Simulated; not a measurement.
Entries from a set of simulations; values are calculated unless marked as measured.

```
! title: Pb (Fm-3m): converging λ and the resistivity
! method: DFT PBE, scalar-relativistic, plane waves, PAW
! program: unnamed code
! settings of one run: cutoff 420 eV, 12×12×12 k-mesh, Methfessel-Paxton occupations, smearing width 0.2 eV, 12×12×12 scattering mesh, 2×2×2 q-mesh
! cost: 16 runs, 2.1 min in all on 4 threads of Intel Xeon 6975P-C (Granite Rapids), shared host (the runs of this entry)
! notes: The program’s warnings: eigensolver not converged. The resistivity is not converged: the component that moves most changes by 24 % between the two finest meshes at 300 K. No spin–orbit coupling, which matters for Pb. Rows over the melting point describe no crystal. The Sommerfeld coefficient follows from γ = (π²/3) k_B² N(E_F)(1 + λ) with both spins counted, 3.55 with the factor and 1.28 without (mJ/(mol K²), run with k mesh 12×12×12). In the run quoted no mode is imaginary at the wavevectors of the 2×2×2 mesh; another run of the session found or stopped at an imaginary mode. Only scattering by harmonic phonons counts; [rest of the remark cut]
! run: PBE, q 2×2×2, k 12×12×12, scattering 12×12×12 (k mesh 12×12×12)
! coupling constant λ: 1.77
! log mean phonon energy ħω_log: 4.41 meV
! states at the Fermi level: 0.272 states/eV/spin/cell
! resistivity at 300 K: 20.3 μΩ cm
! Drude plasma energy: 9.15 eV
! resistivity times mean free path: 8.15 × 10⁻¹⁶ Ω m²
! Hall coefficient at 300 K: 6.9 × 10⁻¹¹ m³/C
! change between its two finest scattering meshes: λ 20 %, resistivity at 300 K 24 %
! time of that run: 15 s
CELL_PARAMETERS angstrom
0.00000 2.51547 2.51547
2.51547 0.00000 2.51547
2.51547 2.51547 0.00000
ATOMIC_POSITIONS crystal
Pb 0.00000 0.00000 0.00000
```

[Logs are printed without paths, hosts, clocks, repeated set-up lines and the standing remarks that a program may print on its own settings, such as how far it seeks lower states.]

[Hosts, paths, dates, database ids (printed as entryN), source tags and the programs' standing remarks are cut or masked in the printed files.]
